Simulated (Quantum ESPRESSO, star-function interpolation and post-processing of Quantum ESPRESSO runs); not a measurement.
# Seebeck coefficient of n-type BAs at 600 K from its conduction-band masses

## What is wanted

Cubic boron arsenide is of interest for devices because it conducts heat exceptionally well. Wherever an n-type layer carries a temperature difference, its Seebeck coefficient S sets the thermal voltage. This memo estimates S at 600 K and 3.00×10¹⁹ electrons per cm³ from the band-edge masses, and asks how far the answer depends on the scattering law. As-grown BAs is usually p-type, so the electron density is a design assumption.

## Model

With no current flowing, the Boltzmann equation in the relaxation-time approximation gives

S = ⟨E − μ⟩ / (qT)

Here q = −e for electrons, μ is the chemical potential, and energies are counted from the band edge. The mean is taken with the weight g(E) v²(E) τ(E) (−∂f/∂E), where g is the density of states, v the velocity along the temperature gradient and τ the relaxation time.

Three approximations follow.

1. The valleys are parabolic ellipsoids, so g v² ∝ E^(3/2). The direction-dependent prefactor cancels in the mean, and S is isotropic however unequal the masses are.
2. Scattering follows a power law, τ ∝ E^r.
3. Boltzmann statistics hold, so −∂f/∂E ∝ exp(−E/k_BT). The mean energy is then (r + 5/2) k_BT.

With η = μ/k_BT = ln(n/N_c), where N_c is the effective density of states, this is Pisarenko's relation:

S = −(k_B/e) (r + 5/2 − ln(n/N_c))

The masses enter only through N_c.

At this doping the third approximation needs a check. For Fermi statistics and r = 0 the mean energy is (5/2) F₃/₂(η)/F₁/₂(η) in units of k_BT. The Fermi integrals, normalised to approach e^η, obey F_j ≈ e^η − e^(2η)/2^(j+1), so that

⟨E⟩/k_BT ≈ (5/2) (1 + e^η/(4√2))

## Data

The masses are computed with a semilocal functional; the starting structure came from the Crystallography Open Database. The six valleys lie inside the zone on the lines from Γ to X, so each counts as a whole ellipsoid.

| quantity | symbol | value | unit | origin |
| --- | --- | --- | --- | --- |
| temperature | T | 600 | K | chosen condition |
| electron density | n | 3.00×10¹⁹ | cm⁻³ | chosen condition |
| longitudinal mass of the conduction valley at the point 0.80 of the way from Γ to X | m_l | 1.10 | m₀ | computed [1] |
| transverse mass (twofold) of the conduction valley at the point 0.80 of the way from Γ to X | m_t | 0.216 | m₀ | computed [1] |
| number of equivalent valleys in the zone | g | 6 | – | computed [1] |
| non-parabolicity α of E(1 + αE) = ħ²k²/2m, from the computed band at two small steps from the extremum, mean over the light directions, conduction valley (context) | α | 0.29 | 1/eV | computed [1] |
| fundamental gap, indirect, from the Γ point to the point 0.80 of the way from Γ to X (context) | E_g | 1.21 | eV | computed [1] |
| measured gap of the crystal, as context (indirect gap from Tauc plot of optical absorption) | E_g^exp | 1.82 | eV | measured [2] |

[1] Computed: Quantum ESPRESSO 7.5, DFT PBE, scalar-relativistic, plane waves, PseudoDojo norm-conserving pseudopotentials, table sr-pbe-0.4.1-standard.

[2] Measured: "Photoluminescence mapping and time-domain thermo-photoluminescence for rapid imaging and measurement of thermal conductivity of boron arsenide" (2019, arXiv:1910.07149); 300 K; UV-visible absorption, indirect Tauc plot; three thin as-grown single crystals with the same absorption edge; Extrapolated from an indirect Tauc plot at room temperature; samples show defect-related sub-gap absorption tails; phonon and exciton energies not separated; not quite like for like: wide_or_extrapolated_fit.

Constants: k_B = 8.6173×10⁻⁵ eV/K; h = 6.6261×10⁻³⁴ J s; k_B = 1.3806×10⁻²³ J/K; m_0 = 9.1094×10⁻³¹ kg; e = 1.6022×10⁻¹⁹ C.

## Working

The thermal energy is

k_BT = 8.6173×10⁻⁵ eV/K × 600 K = 0.05170 eV

The computed gap is more than twenty times this, so thermally excited holes can be ignored.

The density-of-states mass of one valley is the geometric mean:

m_d = (m_l m_t²)^(1/3) = (1.10 × 0.216²)^(1/3) m₀ = 0.372 m₀

For a free-electron mass the effective density of states is, with 10⁻⁶ converting m⁻³ to cm⁻³,

N₀ = 2 (2π m₀ k_BT/h²)^(3/2)

N₀ = 2 × [4.741×10⁻⁵⁰ / (6.6261×10⁻³⁴)²]^(3/2) × 10⁻⁶ = 7.097×10¹⁹ cm⁻³

The six valleys together give

N_c = 6 (m_d/m₀)^(3/2) N₀ = 6 × 0.372^(3/2) × 7.097×10¹⁹ = 9.66×10¹⁹ cm⁻³

and the reduced density is

u = n/N_c = 3.00×10¹⁹ / 9.66×10¹⁹ = 0.3106

This is only moderately non-degenerate. The Joyce–Dixon series, which inverts u = F₁/₂(η), gives

η = ln u + u/√8 − (√3/9 − 3/16) u²

η = −1.169 + 0.1098 − 0.0004775 = −1.060

The natural unit of thermopower is

k_B/e = 1.3806×10⁻²³ / 1.6022×10⁻¹⁹ × 10⁶ = 86.17 μV/K

For constant τ (r = 0) and Boltzmann statistics,

S₀ = −86.17 × (2.5 + 1.169) = −316.2 μV/K

With the first degeneracy correction, where e^η = 0.3465,

S₁ = −86.17 × [2.5 × (1 + 0.06125) + 1.060] = −320.0 μV/K

The correction is small because degeneracy raises both the chemical potential and the transported energy, with opposite effects on |S|.

For τ ∝ E^(−1/2), the law of acoustic-phonon scattering in a parabolic band, Boltzmann statistics give

S_ac = −86.17 × (2 + 1.169) = −273.1 μV/K

In the non-degenerate range, a tenfold reduction in density raises |S| by

ΔS₁₀ = 86.17 × ln 10 = 198.4 μV/K

## Check against full bands

The reference is a computed one: Boltzmann transport in the full bands of the same functional, for the same two kinds of scattering. It tests the parabolic model, not the functional.

| quantity | by hand | reference | unit | hand value less reference |
| --- | --- | --- | --- | --- |
| S at constant τ (r = 0) | −320.0 | −317.9 (a) | μV/K | −2.1 (−0.7 %) |
| reduced Fermi level η | −1.060 | −1.02 (a) | – | −0.040 |
| S for τ ∝ E^{−1/2} | −273.1 | −256.9 (a) | μV/K | −16 (−6.3 %) |

(a) Full calculation: star-function interpolation and post-processing of Quantum ESPRESSO runs, DFT PBE, scalar-relativistic, plane waves, PseudoDojo norm-conserving pseudopotentials, table sr-pbe-0.4.1-standard.

At constant τ, |S| is 0.7 % too large. The lower η of the estimate accounts for about +3 μV/K, and its slightly lower transported energy takes back about 1 μV/K.

Non-parabolicity does not explain the difference in η. From k² ∝ E(1 + αE), the density of states gains a factor of about 1 + (5/2)αE. The tabulated α, applied to all directions, would then raise N_c by roughly 6 % and lower η, whereas the full-band η is higher.

For τ ∝ E^(−1/2) the miss of 16 μV/K is real, and the use of Boltzmann statistics hides part of it. The series above gives a transported energy of 2F₁/F₀ ≈ 2(1 + e^η/4); with the corrected η, |S| would rise by roughly 5 μV/K and the miss would be about 20 μV/K.

Here non-parabolicity does help. The reference takes τ ∝ 1/g, so its weight reduces to v² (−∂f/∂E), and v² ∝ E(1 − 3αE) to first order. This lowers the mean energy by 6α(k_BT)², or roughly 8 μV/K in |S|, which is less than half of the miss.

The higher η of the reference goes with a lower density of states: in the full calculation the density-of-states mass of all valleys together, taken at 300 K, is a few per cent below that of six parabolic ellipsoids. Through η this gives only about 3 μV/K of the miss for τ ∝ E^(−1/2), so about half of that miss remains unexplained. Coarse sampling may be behind the low density of states, though this was not tested. Across the valley, an electron at k_BT has a wavevector of roughly 0.05 Å⁻¹, while one step of the 60 × 60 × 60 mesh used for the reference is roughly 0.04 Å⁻¹, and the bands were interpolated onto it from a coarser 10 × 10 × 10 mesh. The band shape near X, where neighbouring valleys join over a barrier and the velocity along the axis falls, may account for part of the unexplained miss.

## Answer and its doubt

For constant τ, S is about −320 μV/K. For scattering that follows the density of states it is about −260 to −270 μV/K. Each unit of r changes |S| by k_B/e, so the scattering law is the largest uncertainty. Ionised donors, which are numerous at this doping, favour fast electrons and could push |S| above the constant-τ value.

An error of a tenth in m_d, taken as an example, would shift |S| by roughly 12 μV/K. The computed gap is well below the measured one, but that does not fix the mass error, because the gap is indirect and the valley masses depend on band separations at the valley itself.

The density n means free electrons, not donors. Incomplete ionisation, band tails and phonon drag are outside both the estimate and the reference.

## What would do better

The most useful calculation is one of energy-dependent electron–phonon and impurity scattering rates, on a denser mesh around the valleys. The most useful measurement is S together with the Hall density on the same n-type crystal over a range of temperature.

The same law gives the Seebeck coefficient of p-type BAs, with the sign reversed and the valence-band density of states in place of N_c. Measured on as-grown crystals of known hole density, it would test whether a single effective density of states can stand for the warped, touching valence bands at Γ.

Wall times in the study that this comes from, which may hold more runs than are used here (Quantum ESPRESSO's pw.x, PBE, BAs, 2 atoms, cutoff 84 Ry), all on 4 MPI ranks of Intel Xeon Platinum 8375C at 2.90GHz (Ice Lake), shared host:

| run | k-mesh | dense mesh | runs | wall time |
| --- | --- | --- | --- | --- |
| cell relaxation | 8×8×8 | – | 1 | 19 s |
| relaxation of atoms | 8×8×8 | – | 2 | 9.1 to 9.2 s each |
| states at fixed density | 10×10×10 | 10×10×10 | 1 | 10 s |
| bands at fixed density | – | – | 1 | 13 s |

Each time is that of one step. Some steps read the files of earlier runs, which need not all be listed here.
